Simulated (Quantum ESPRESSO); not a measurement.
Entries from a set of simulations; values are calculated unless marked as measured.

```
! title: Fixed-spin-moment curve of Mn3SnN
! method: PBE; plane waves with GBRV 1.5 PBE potentials, no spin-orbit coupling (and 1 further level or step)
! program: Quantum ESPRESSO 7.5
! settings of one run: GBRV 1.5 PBE, cutoff 544.23 eV, 8×8×8 k-mesh, 47 bands, fermi-dirac occupations, smearing width 0.05 eV, collinear spin, SCF threshold 1.00e-8, starting moments 3.5 3.5 3.5 0 0 μB
! cost: 8 runs, 6.8 min in all on 2 MPI ranks of Intel Xeon at 2.60GHz (Ice Lake), shared host (the runs of this entry)
! notes: The run is spin-polarised, with a total moment of 8.39 μB a cell (absolute 8.97). All runs start parallel; opposed orders may lie lower. No Hubbard term acts here. In such compounds local and semilocal functionals without one often delocalise the d electrons, and can shrink or lose moments and miss the size, sign and order of the couplings.
! moment of the free run: 8.40 μB a cell
! energy at zero total moment: 778 meV a cell over the lowest
! ΔE/ΔM² from the lowest point to 9.45 and to 7.56 μB: 32 and 35 meV/μB²
CELL_PARAMETERS angstrom
4.06000 0.00000 0.00000
0.00000 4.06000 0.00000
0.00000 0.00000 4.06000
ATOMIC_POSITIONS crystal
Mn 0.00000 0.50000 0.50000
Mn 0.50000 0.00000 0.50000
Mn 0.50000 0.50000 0.00000
Sn 0.00000 0.00000 0.00000
N 0.50000 0.50000 0.50000
```

[Logs and program files are shortened in this print: banners, set-up blocks, solver, clock and traceback lines can be left out without a mark of their own.]

[Logs are printed without paths, hosts, clocks, repeated set-up lines and the standing remarks that a program may print on its own settings, such as how far it seeks lower states.]

[Hosts, paths, dates, database ids (printed as entryN), source tags and the programs' standing remarks are cut or masked in the printed files.]

[Where a cell is said to come from a database of computed structures, the database is the Materials Project.]
